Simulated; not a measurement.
# The CdS/CdSe superlattice along [001]: levels across the interface

Aim: core levels and layer-resolved states across the CdS/CdSe superlattice along [001]. Spin–orbit coupling is left out of the bands throughout.

Program: an electronic-structure code. Level of theory: DFT, LDA, plane-wave PAW, scalar-relativistic; PAW set soft_1. Results are calculated unless marked as measured.

Report form: the programs' logs are mostly left out.

## Step 1: The structure

The cell holds 16 atoms: 8 Cd, 4 S and 4 Se. Its edges and angles: a = 4.179 Å, b = 4.179 Å, c = 24.285 Å, α = 90.0°, β = 90.0°, γ = 90.0°. It derives from CdS and CdSe. How the cell was made: superlattice; lower half CdS; upper half CdSe; 8 atomic planes a side; in-plane lattice 5.9099 Å as the cubic edge; in-plane lattice (Å): 5.9099. The structure's axis is c.

## Step 2: Relaxing the atoms

Atoms near a foreign or missing neighbour move off the ideal sites, so they are relaxed first.

File input.yaml:

```yaml
crystal:
  lattice:
    - [4.1789201833, 0.0, 0.0]
    - [0.0, 4.1789201833, 0.0]
    - [0.0, 0.0, 24.2853814313]
  atoms:
    - { symbol: Cd, position: [0.0, 0.0, 0.0] }
    - { symbol: S, position: [0.5, 0.0, 0.0591757829] }
    - { symbol: Cd, position: [0.5, 0.5, 0.1183515659] }
    - { symbol: S, position: [0.0, 0.5, 0.1775273488] }
    - { symbol: Cd, position: [0.0, 0.0, 0.2367031318] }
    - { symbol: S, position: [0.5, 0.0, 0.2958789147] }
    - { symbol: Cd, position: [0.5, 0.5, 0.3550546976] }
    - { symbol: S, position: [0.0, 0.5, 0.4142304806] }
    - { symbol: Cd, position: [0.0, 0.0, 0.4734062635] }
    - { symbol: Se, position: [0.5, 0.0, 0.5392304806] }
    - { symbol: Cd, position: [0.5, 0.5, 0.6050546976] }
    - { symbol: Se, position: [0.0, 0.5, 0.6708789147] }
    - { symbol: Cd, position: [0.0, 0.0, 0.7367031318] }
    - { symbol: Se, position: [0.5, 0.0, 0.8025273488] }
    - { symbol: Cd, position: [0.5, 0.5, 0.8683515659] }
    - { symbol: Se, position: [0.0, 0.5, 0.9341757829] }
kpoints:
  mp_grid: { grid: [6, 6, 1] }
scf:
  occupations: { method: fermi_dirac, width: 0.02 }
  n_extra_bands: 16
hamiltonian:
  xc: lda
  pseudopotentials: { kind: paw, paw: { folder: soft_1 }, xc_functional: pbe }
output:
  forces: true
relax:
  f_tol: 0.03
  max_steps: 40
  cell: { fix: [a, b, angles] }
```

Command:

```sh
$ dft run input.yaml --threads 4 --pin off --max-ram 11264MiB --backend cpu --events-out ev --progress --plain --runs-dir out
```

Run time: 1.9 min. Hardware: 4 threads of AMD EPYC (Zen 3), shared host; peak memory 1.6 GiB.

Relaxation path:

| step | energy less that of the first step (eV) | largest force component (eV/Å) | pressure (GPa) | volume (Å³) |
| --- | --- | --- | --- | --- |
| 1 | 0.0000 | 0.0578 | -2.38 | 424.10 |
| 2 | -0.1430 | 0.1217 | 0.21 | 405.53 |
| 3 | -0.1516 | 0.0106 | -0.11 | 407.54 |
| 4* | -0.1494 | 0.0107 | -0.11 | 407.54 |

Relaxation steps marked * repeat the geometry before them on a plane-wave basis chosen anew for their cell, so energy and pressure can jump there.

The run keeps the 8 symmetry operations that it works with, so distortions that break them were not tested.

| cell as run | before | after | change |
| --- | --- | --- | --- |
| a (Å) | 4.179 | 4.179 | +0.0 % |
| b (Å) | 4.179 | 4.179 | +0.0 % |
| c (Å) | 24.285 | 23.337 | -3.9 % |
| volume (Å³/atom) | 26.51 | 25.47 | -3.9 % |

The relaxed structure:

```cif
data_structure
_symmetry_space_group_name_H-M 'P 1'
_symmetry_Int_Tables_number 1
_cell_length_a 4.1789
_cell_length_b 4.1789
_cell_length_c 23.3370
_cell_angle_alpha 90.000
_cell_angle_beta 90.000
_cell_angle_gamma 90.000
_cell_volume 407.54
loop_
_atom_site_label
_atom_site_type_symbol
_atom_site_fract_x
_atom_site_fract_y
_atom_site_fract_z
_atom_site_occupancy
Cd1 Cd 0.00000 0.00000 0.00025 1
S2 S 0.50000 0.00000 0.05951 1
Cd3 Cd 0.50000 0.50000 0.11862 1
S4 S 0.00000 0.50000 0.17764 1
Cd5 Cd 0.00000 0.00000 0.23670 1
S6 S 0.50000 0.00000 0.29576 1
Cd7 Cd 0.50000 0.50000 0.35479 1
S8 S 0.00000 0.50000 0.41389 1
Cd9 Cd 0.00000 0.00000 0.47316 1
Se10 Se 0.50000 0.00000 0.53897 1
Cd11 Cd 0.50000 0.50000 0.60484 1
Se12 Se 0.00000 0.50000 0.67079 1
Cd13 Cd 0.00000 0.00000 0.73670 1
Se14 Se 0.50000 0.00000 0.80262 1
Cd15 Cd 0.50000 0.50000 0.86857 1
Se16 Se 0.00000 0.50000 0.93444 1
```

Numbers from this step:

| Quantity | Value |
| --- | --- |
| free energy | -89963.9363 eV |
| Fermi energy | 7.744 eV |
| gap by band count | 0.5711 eV |
| symmetry operations | 8 |
| pressure | -0.1142 GPa |

The relaxation ends with a largest force component of 0.011 eV/Å.

## Step 3: Bands by layer

The main run: states along the in-plane path, weighed by the side they lie on, with the projected DOS and the planar potential.

File input.yaml:

```yaml
crystal:
  lattice:
    - [4.1789201833, 0.0, 0.0]
    - [0.0, 4.1789201833, 0.0]
    - [0.0, 0.0, 23.3370204307]
  atoms:
    - { symbol: Cd, position: [0.0, 0.0, 0.0002498545] }
    - { symbol: S, position: [0.5, 0.0, 0.0595146466] }
    - { symbol: Cd, position: [0.5, 0.5, 0.1186195931] }
    - { symbol: S, position: [0.0, 0.5, 0.1776443744] }
    - { symbol: Cd, position: [0.0, 0.0, 0.2367031318] }
    - { symbol: S, position: [0.5, 0.0, 0.2957618892] }
    - { symbol: Cd, position: [0.5, 0.5, 0.3547866704] }
    - { symbol: S, position: [0.0, 0.5, 0.413891617] }
    - { symbol: Cd, position: [0.0, 0.0, 0.473156409] }
    - { symbol: Se, position: [0.5, 0.0, 0.5389711269] }
    - { symbol: Cd, position: [0.5, 0.5, 0.6048381798] }
    - { symbol: Se, position: [0.0, 0.5, 0.6707889914] }
    - { symbol: Cd, position: [0.0, 0.0, 0.7367031318] }
    - { symbol: Se, position: [0.5, 0.0, 0.8026172722] }
    - { symbol: Cd, position: [0.5, 0.5, 0.8685680837] }
    - { symbol: Se, position: [0.0, 0.5, 0.9344351367] }
kpoints:
  mp_grid: { grid: [6, 6, 1] }
scf:
  occupations: { method: fermi_dirac, width: 0.02 }
  n_extra_bands: 21
hamiltonian:
  xc: lda
  pseudopotentials: { kind: paw, paw: { folder: soft_1 }, xc_functional: pbe }
output:
  forces: true
  stress: true
  write_potential: true
  volumetric_format: []
  dos:
    projected: true
    de: 0.05
    e_range: [-30, 12]
    nscf_kmesh: { grid: [10, 10, 2] }
    method: { smearing: { sigma: 0.1, scheme: gaussian } }
  eigenstates:
    kpoints:
      - [0.5, 0.5, 0.0]
      - [0.46428571, 0.46428571, 0.0]
      - [0.42857143, 0.42857143, 0.0]
      - [0.39285714, 0.39285714, 0.0]
      - [0.35714286, 0.35714286, 0.0]
      - [0.32142857, 0.32142857, 0.0]
      # [... 26 more points ...]
      - [0.5, 0.4, 0.0]
      - [0.5, 0.45, 0.0]
    e_range: [-8.0, 6.0]
    unfold:
      supercell_matrix: [[1, 0, 0], [0, 1, 0], [0, 0, 1]]
      layers: { axis: 3, edges: [0.11753, 0.2967, 0.61088, 0.7967] }
```

Wall time 5.3 min (4 threads); peak memory 2.5 GiB; 20 min of CPU time.

Numbers from this step:

| Quantity | Value |
| --- | --- |
| gap on the k-mesh | 0.5711 eV |
| zero of energy | valence-band maximum |
| share of occupied states in no projected shell | 0.0113 of the occupied states in the window |

A(k,E), total over k along the path and E. Zero: valence-band maximum.

Ten even steps from '_' (0.1 eV⁻¹) to '@' (18.9 eV⁻¹), each cell a mean:
```
::::::::--::::--------::::..........::----::....__....--==++--....::::
----==------::----++::::..______..::::..________________::..::====----
--------==++==..__..--::::::::::::..______..______......::==--::::::--
----::--......::....::----------====--::....::::....----==--====--::--
......__________::::______..::..____....::::....::::....________......
____________________......______....::::............__________________
______________________..__......__..__________________________________
______________________________________________________________________
____________________________..________________________________________
____________________..::----::::::::....______________________________
______________..--====::--::----------==--======++==::________________
________..--==--::::::----==++==------====++++++++++++**++==..________
::==******==----::--========----====::::::::::::..::--++++==**##++==::
@@%%++==--------======::::----::::::--::..____........::--==++==++%%@@
__....::::::::--::__......______....__::::..__________________......__
________..::........____..........__....__::__..........______________
====++++==----::::::::............::::::--::::----------==++++**++====
::....____________________________________..::::::::........____....::
______________________________________________________________________
______________________________________________________________________
______________________________________________________________________
****######**++====----------------------==++++##################******
```
Columns: k along the path (Å⁻¹) from 0 to 2.57; rows upwards: E (eV) from -7.41 to 5.50.

A(k,E), CdS middle over k along the path and E. Zero: valence-band maximum.

Values in eV⁻¹, 12 rows by 16 columns, each cell a mean:
```
1.32 1.44 1.27 1.36 1.05 0.55 0.36 0.45 0.81 0.58 0.36 0.32 0.88 1.25 1.40 1.30
1.18 1.11 1.17 0.70 1.07 1.11 0.86 0.91 0.58 0.44 0.34 0.34 0.88 1.39 0.99 1.16
0.24 0.19 0.13 0.34 0.45 0.53 0.88 0.75 0.66 0.75 0.87 0.88 0.38 0.05 0.17 0.24
0.01 0.01 0.01 0.02 0.10 0.43 0.39 0.39 0.40 0.09 0.04 0.05 0.02 0.01 0.01 0.01
0.01 0.01 0.01 0.02 0.03 0.08 0.21 0.14 0.03 0.02 0.02 0.02 0.02 0.01 0.01 0.01
0.02 0.02 0.04 0.32 0.79 0.95 0.97 0.91 0.87 0.66 0.36 0.33 0.10 0.03 0.02 0.02
0.23 0.85 1.43 1.24 1.12 1.30 1.40 1.34 1.24 1.53 2.11 2.06 2.03 1.22 0.73 0.22
2.51 1.80 1.22 1.37 1.26 1.26 1.30 1.27 1.19 0.68 0.28 0.32 0.62 1.36 1.86 2.50
0.11 0.31 0.70 0.69 0.76 0.47 0.39 0.47 0.66 0.59 0.52 0.39 0.35 0.33 0.16 0.11
1.28 1.11 0.75 0.48 0.17 0.12 0.12 0.12 0.25 0.76 0.95 1.14 1.10 1.19 1.31 1.27
0.05 0.05 0.05 0.04 0.03 0.03 0.03 0.03 0.03 0.04 0.05 0.05 0.05 0.05 0.05 0.05
1.42 1.57 1.30 1.04 0.84 0.80 0.77 0.77 0.83 1.03 1.20 1.44 1.53 1.49 1.54 1.41
```
Columns: k along the path (Å⁻¹) from 0 to 2.57; rows upwards: E (eV) from -7.41 to 5.50.

A(k,E), CdSe middle over k along the path and E. Zero: valence-band maximum.

Values in eV⁻¹, 12 rows by 16 columns, each cell a mean:
```
0.78 0.88 0.77 0.99 1.36 0.73 0.41 0.64 1.02 0.58 0.14 0.10 0.69 1.07 0.99 0.77
1.45 1.37 1.40 0.78 0.60 1.08 0.86 0.85 0.53 0.44 0.33 0.33 0.68 1.38 1.21 1.39
0.43 0.32 0.14 0.30 0.46 0.32 0.73 0.54 0.41 0.64 0.78 0.76 0.48 0.11 0.34 0.43
0.02 0.02 0.01 0.02 0.07 0.42 0.37 0.38 0.39 0.09 0.05 0.06 0.02 0.01 0.02 0.02
0.01 0.01 0.01 0.02 0.03 0.10 0.27 0.18 0.05 0.04 0.03 0.03 0.02 0.01 0.01 0.01
0.02 0.03 0.06 0.59 1.07 1.20 1.23 1.18 1.15 1.14 1.45 1.50 0.36 0.04 0.03 0.02
0.65 1.33 1.59 1.11 1.14 1.50 1.69 1.54 1.13 0.94 0.84 0.74 1.73 1.65 1.25 0.62
1.91 1.20 1.00 1.10 0.79 0.45 0.36 0.46 0.77 0.62 0.26 0.30 0.39 0.80 1.16 1.89
0.75 0.90 0.93 0.69 0.57 0.34 0.29 0.34 0.52 0.67 0.66 0.54 0.56 0.86 0.96 0.73
0.50 0.36 0.27 0.25 0.22 0.26 0.28 0.28 0.29 0.49 0.74 0.85 0.81 0.53 0.32 0.50
0.04 0.04 0.04 0.03 0.03 0.03 0.02 0.02 0.03 0.03 0.04 0.04 0.04 0.04 0.04 0.04
1.39 1.41 1.23 0.95 0.72 0.61 0.61 0.59 0.68 0.92 1.25 1.37 1.48 1.40 1.48 1.37
```
Columns: k along the path (Å⁻¹) from 0 to 2.57; rows upwards: E (eV) from -7.41 to 5.50.

Peaks of A(k,E) at the labelled points: for each region the eleven nearest the zero at most, each over 6 % of that point's highest, less those above the energy where the solved bands run out; weight and spread sum the levels within three half widths or 0.3 eV, so near peaks share levels. Peaks of the spectral function, the first 40 of 95 rows:

| point | weight on | E (eV) | A (1/eV) | weight near the peak | rms spread of levels (eV) |
| --- | --- | --- | --- | --- | --- |
| M | total | -4.55 | 18.86 | 5 | 0.091 |
| M | total | -4.37 | 15.38 | 8 | 0.162 |
| M | total | -4.19 | 18.93 | 5 | 0.093 |
| M | total | -2.67 | 14.71 | 6 | 0.104 |
| M | total | -2.41 | 21.53 | 12 | 0.148 |
| M | total | -2.27 | 38.84 | 14 | 0.149 |
| M | total | -2.07 | 26.47 | 10 | 0.101 |
| M | total | 2.97 | 12.93 | 2 | 0 |
| M | total | 3.77 | 33.4 | 6 | 0.02 |
| M | total | 4.39 | 14.5 | 4 | 0.058 |
| M | total | 4.49 | 14.24 | 4 | 0.058 |
| M | CdS middle | -6.99 | 4.894 | 1.498 | 0.081 |
| M | CdS middle | -4.55 | 8.859 | 1.518 | 0.032 |
| M | CdS middle | -2.67 | 5.481 | 1.947 | 0.106 |
| M | CdS middle | -2.49 | 5.664 | 2.677 | 0.149 |
| M | CdS middle | -2.43 | 5.282 | 2.677 | 0.149 |
| M | CdS middle | -2.27 | 5.03 | 2.238 | 0.145 |
| M | CdS middle | -2.07 | 2.564 | 1.085 | 0.098 |
| M | CdS middle | 2.97 | 1.654 | 0.254 | 0 |
| M | CdS middle | 3.79 | 5.739 | 0.954 | 0.014 |
| M | CdS middle | 4.51 | 4.521 | 0.867 | 0.042 |
| M | CdS middle | 5.15 | 3.723 | 0.913 | 0.043 |
| M | CdSe middle | -7.09 | 6.862 | 1.457 | 0.054 |
| M | CdSe middle | -4.19 | 8.353 | 1.396 | 0.02 |
| M | CdSe middle | -2.25 | 9.476 | 2.793 | 0.12 |
| M | CdSe middle | -2.07 | 7.032 | 2.61 | 0.099 |
| M | CdSe middle | 2.97 | 3.027 | 0.469 | 0 |
| M | CdSe middle | 3.79 | 7.553 | 1.283 | 0.015 |
| M | CdSe middle | 4.39 | 1.717 | 0.524 | 0.059 |
| M | CdSe middle | 4.49 | 2.13 | 0.524 | 0.059 |
| M | CdSe middle | 5.09 | 2.792 | 0.592 | 0.04 |
| Γ | total | -2.65 | 13.1 | 2 | 0.004 |
| Γ | total | -2.35 | 13.53 | 4 | 0.149 |
| Γ | total | -1.99 | 13.76 | 4 | 0.126 |
| Γ | total | -1.75 | 13.39 | 4 | 0.126 |
| Γ | total | -1.29 | 24.31 | 6 | 0.065 |
| Γ | total | -1.17 | 16.46 | 6 | 0.065 |
| Γ | total | -0.55 | 14.08 | 4 | 0.077 |
| Γ | total | -0.41 | 14.46 | 4 | 0.077 |
| Γ | total | -0.01 | 14.97 | 3 | 0.038 |

The DOS has structure finer than the step of the table below, so its rows give means over 1 eV, whole bins alone (the curve runs from -14.6 to 6.12 eV). Peaks (eV: height): total -12.4: 41.9, -7.9: 131, -7.6: 136, -4.3: 19.0; Cd 4d -7.9: 123, -7.6: 134; S 3p -4.4: 6.38, -2.1: 8.05, -1.7: 7.94, -1.3: 7.32; Se 4p -7.9: 3.90, -4.3: 6.80, -1.6: 7.47, -1.2: 7.53; Se 4s -12.4: 21.7.

* holds the states left over by the projection beside any projected weight of its own. Table of DOS by E, zero at the valence-band maximum; means over each step; 7 of 8 lines; values in states/eV/cell:

| E (eV) | total | Cd 4d | S 3p | Se 4p | Se 4s | S 3s | Cd 5s |
| --- | --- | --- | --- | --- | --- | --- | --- |
| -14 | 0 | 0 | 0 | 0 | 0 | 0 | 0 |
| -13 | 3.77 | 0.160 | 0.00233 | 0.00457 | 2.05 | 0.899 | 0.636 |
| -12 | 12.2 | 1.06 | 0.00654 | 0.00643 | 4.75 | 5.63 | 0.729 |
| -11 | 0 | 0 | 0 | 0 | 0 | 0 | 0 |
| -10 | 0 | 0 | 0 | 0 | 0 | 0 | 0 |
| -9 | 0 | 0 | 0 | 0 | 0 | 0 | 0 |
| -8 | 63.4 | 60.6 | 1.37 | 1.09 | 0.0415 | 0.0412 | 0.224 |
| -7 | 16.6 | 15.4 | 0.114 | 0.0959 | 0.357 | 0.441 | 0.209 |
| -6 | 0 | 0 | 0 | 0 | 0 | 0 | 0 |
| -5 | 1.98 | 0.0451 | 1.02 | 0.311 | 0.0109 | 0.0245 | 0.545 |
| -4 | 10.3 | 0.489 | 2.98 | 3.36 | 0.158 | 0.198 | 2.97 |
| -3 | 6.14 | 0.400 | 2.90 | 1.79 | 0.118 | 0.124 | 0.576 |
| -2 | 15.0 | 0.804 | 6.82 | 6.15 | 0.0696 | 0.0752 | 0.358 |
| -1 | 12.8 | 0.795 | 4.95 | 6.38 | 0.0278 | 0.0262 | 0.126 |
| 0 | 1.82 | 0.129 | 0.437 | 1.20 | 0.00191 | 0.00244 | 0.00912 |
| 1 | 0.137 | 0.00154 | 0.0146 | 0.0197 | 0.0121 | 0.0151 | 0.0710 |
| 2 | 1.14 | 0.00609 | 0.131 | 0.160 | 0.0676 | 0.0871 | 0.586 |
| 3 | 6.13 | 0.0174 | 0.595 | 0.662 | 0.173 | 0.225 | 2.54 |
| 4 | 9.88 | 0.0292 | 0.943 | 1.03 | 0.0971 | 0.127 | 3.30 |
| 5 | 9.75 | 0.0235 | 0.699 | 0.642 | 0.0145 | 0.0214 | 1.60 |

This run's widths, added to any smearing of the DOS itself: Gaussian 0.1 eV, Lorentzian 0.05 eV plus 0.03 an eV of depth. Intensity against binding energy, zero at the valence-band maximum; values in % of the maximum within 13 eV:

| binding energy (eV) | 21.2 eV | 100 eV | 1253.6 eV | 1486.7 eV | 5950 eV |
| --- | --- | --- | --- | --- | --- |
| -1.0 | 0.234 | 0.163 | 0.0879 | 0.0892 | 0.120 |
| -0.5 | 0.374 | 0.236 | 0.116 | 0.118 | 0.166 |
| 0.0 | 2.68 | 1.01 | 0.486 | 0.507 | 0.840 |
| 0.5 | 13.6 | 5.81 | 2.21 | 2.30 | 3.87 |
| 1.0 | 25.0 | 12.8 | 3.96 | 4.10 | 6.78 |
| 1.5 | 27.3 | 16.0 | 4.28 | 4.41 | 7.15 |
| 2.0 | 25.7 | 16.1 | 4.08 | 4.20 | 6.95 |
| 2.5 | 19.2 | 13.0 | 3.20 | 3.28 | 5.49 |
| 3.0 | 6.70 | 5.52 | 1.47 | 1.51 | 2.69 |
| 3.5 | 6.11 | 4.33 | 1.59 | 1.66 | 3.42 |
| 4.0 | 12.6 | 7.76 | 2.86 | 3.01 | 6.85 |
| 4.5 | 12.2 | 10.2 | 2.62 | 2.73 | 6.16 |
| 5.0 | 2.00 | 1.82 | 0.866 | 0.878 | 1.28 |
| 5.5 | 1.31 | 1.26 | 1.01 | 1.02 | 1.16 |
| 6.0 | 1.81 | 1.82 | 1.67 | 1.68 | 1.79 |
| 6.5 | 3.79 | 3.92 | 3.76 | 3.77 | 3.94 |
| 7.0 | 19.6 | 21.0 | 20.3 | 20.3 | 21.5 |
| 7.5 | 76.3 | 77.4 | 77.7 | 77.7 | 78.1 |
| 8.0 | 73.1 | 72.6 | 70.8 | 70.8 | 70.8 |
| 8.5 | 8.68 | 8.74 | 8.48 | 8.49 | 8.59 |
| 9.0 | 2.81 | 2.92 | 2.79 | 2.79 | 2.92 |
| 9.5 | 1.42 | 1.56 | 1.44 | 1.44 | 1.61 |
| 10.0 | 0.859 | 1.08 | 0.919 | 0.928 | 1.17 |
| 10.5 | 0.579 | 0.937 | 0.702 | 0.716 | 1.09 |
| 11.0 | 0.418 | 1.10 | 0.673 | 0.699 | 1.38 |
| 11.5 | - | 2.04 | 0.991 | 1.05 | 2.72 |
| 12.0 | - | 9.30 | 3.78 | 4.09 | 12.2 |
| 12.5 | - | 17.6 | 7.51 | 8.25 | 28.2 |
| 13.0 | - | 3.68 | 1.63 | 1.79 | 6.05 |
| 13.5 | - | 1.16 | 0.553 | 0.597 | 1.77 |
| 14.0 | - | 0.596 | 0.308 | 0.328 | 0.867 |
| 14.5 | - | 0.379 | 0.209 | 0.221 | 0.531 |

Maxima picked by a test of local sharpness, so broad peaks and shoulders can be missing; peaks within 0.45 eV of a curve's cut are left out. Valence peaks, by row:

| photon energy (eV) | binding energy (eV) | height (% of the maximum within 13 eV) | main shell | its share (%) |
| --- | --- | --- | --- | --- |
| 21.2 | 7.701 | 100 | Cd 4d | 95.24 |
| 21.2 | 4.251 | 18.3 | Se 4p | 65.28 |
| 21.2 | 1.651 | 28.79 | Se 4p | 61.49 |
| 21.2 | 1.201 | 27.57 | Se 4p | 63.17 |
| 100 | 12.35 | 21.41 | S 3s | 56.47 |
| 100 | 7.701 | 100 | Cd 4d | 96.93 |
| 100 | 4.351 | 12.22 | S 3p | 67.19 |
| 100 | 2.051 | 16.39 | S 3p | 77.51 |
| 100 | 1.651 | 17.28 | S 3p | 75.99 |
| 100 | 1.251 | 16.09 | S 3p | 75.57 |
| 1254 | 12.35 | 8.91 | Se 4s | 39.03 |
| 1254 | 7.701 | 100 | Cd 4d | 99.27 |
| 1487 | 12.35 | 9.743 | Se 4s | 41.11 |
| 1487 | 7.701 | 100 | Cd 4d | 99.22 |
| 1487 | 4.251 | 4.026 | Se 4p | 39.27 |
| 5950 | 12.35 | 31.9 | Se 4s | 59.92 |
| 5950 | 7.701 | 100 | Cd 4d | 98.08 |
| 5950 | 4.251 | 9.613 | Cd 5s | 43.86 |
| 5950 | 1.651 | 7.58 | Se 4p | 65.43 |
| 5950 | 1.151 | 7.321 | Se 4p | 68.24 |

The planar mean, electrostatic potential oscillates, so the rows of the table below give means over windows of 1 Å about each position, cut where the curve ends. Its maxima inside the range that stand out by 2 % of the span (Å: eV): 0.6: -1.32, 2.2: -1.33, 3.4: -1.34, 5.0: -1.33, 6.1: -1.34, 7.7: -1.34, 8.9: -1.34, 10.5: -1.33, 12.5: 0.734, 15.6: 0.719, 18.7: 0.709, 21.9: 0.707. Its minima: 1.5: -2.35, 2.8: -2.14, 4.1: -2.35, 5.5: -2.14, 6.9: -2.35, 8.3: -2.13, 9.6: -2.35, 11.1: -2.11, 14.1: -2.11, 17.2: -2.12, 20.3: -2.12.

From the valence-band maximum. The planar mean, electrostatic potential by z; means over each step:

| z (Å) | planar mean, electrostatic potential (eV) |
| --- | --- |
| 0 | -1.82 |
| 1 | -1.94 |
| 2 | -1.78 |
| 3 | -1.77 |
| 4 | -2.15 |
| 5 | -1.72 |
| 6 | -1.73 |
| 7 | -2.16 |
| 8 | -1.76 |
| 9 | -1.76 |
| 10 | -1.98 |
| 11 | -1.76 |
| 12 | -0.345 |
| 13 | -0.0782 |
| 14 | -1.67 |
| 15 | -0.493 |
| 16 | 0.0335 |
| 17 | -1.63 |
| 18 | -0.643 |
| 19 | 0.132 |
| 20 | -1.55 |
| 21 | -0.799 |
| 22 | 0.211 |
| 23 | -1.21 |

[end of part 1 of 2]

[Logs are printed without paths, hosts, clocks, repeated set-up lines and the standing remarks that a program may print on its own settings, such as how far it seeks lower states.]

[Hosts, paths, dates, database ids (printed as entryN), source tags and the programs' standing remarks are cut or masked in the printed files.]

[Maps of the electrostatic potential energy from the program leave out the sawtooth potential of an applied field or a dipole correction, so their vacuum need not be flat; work functions include it.]
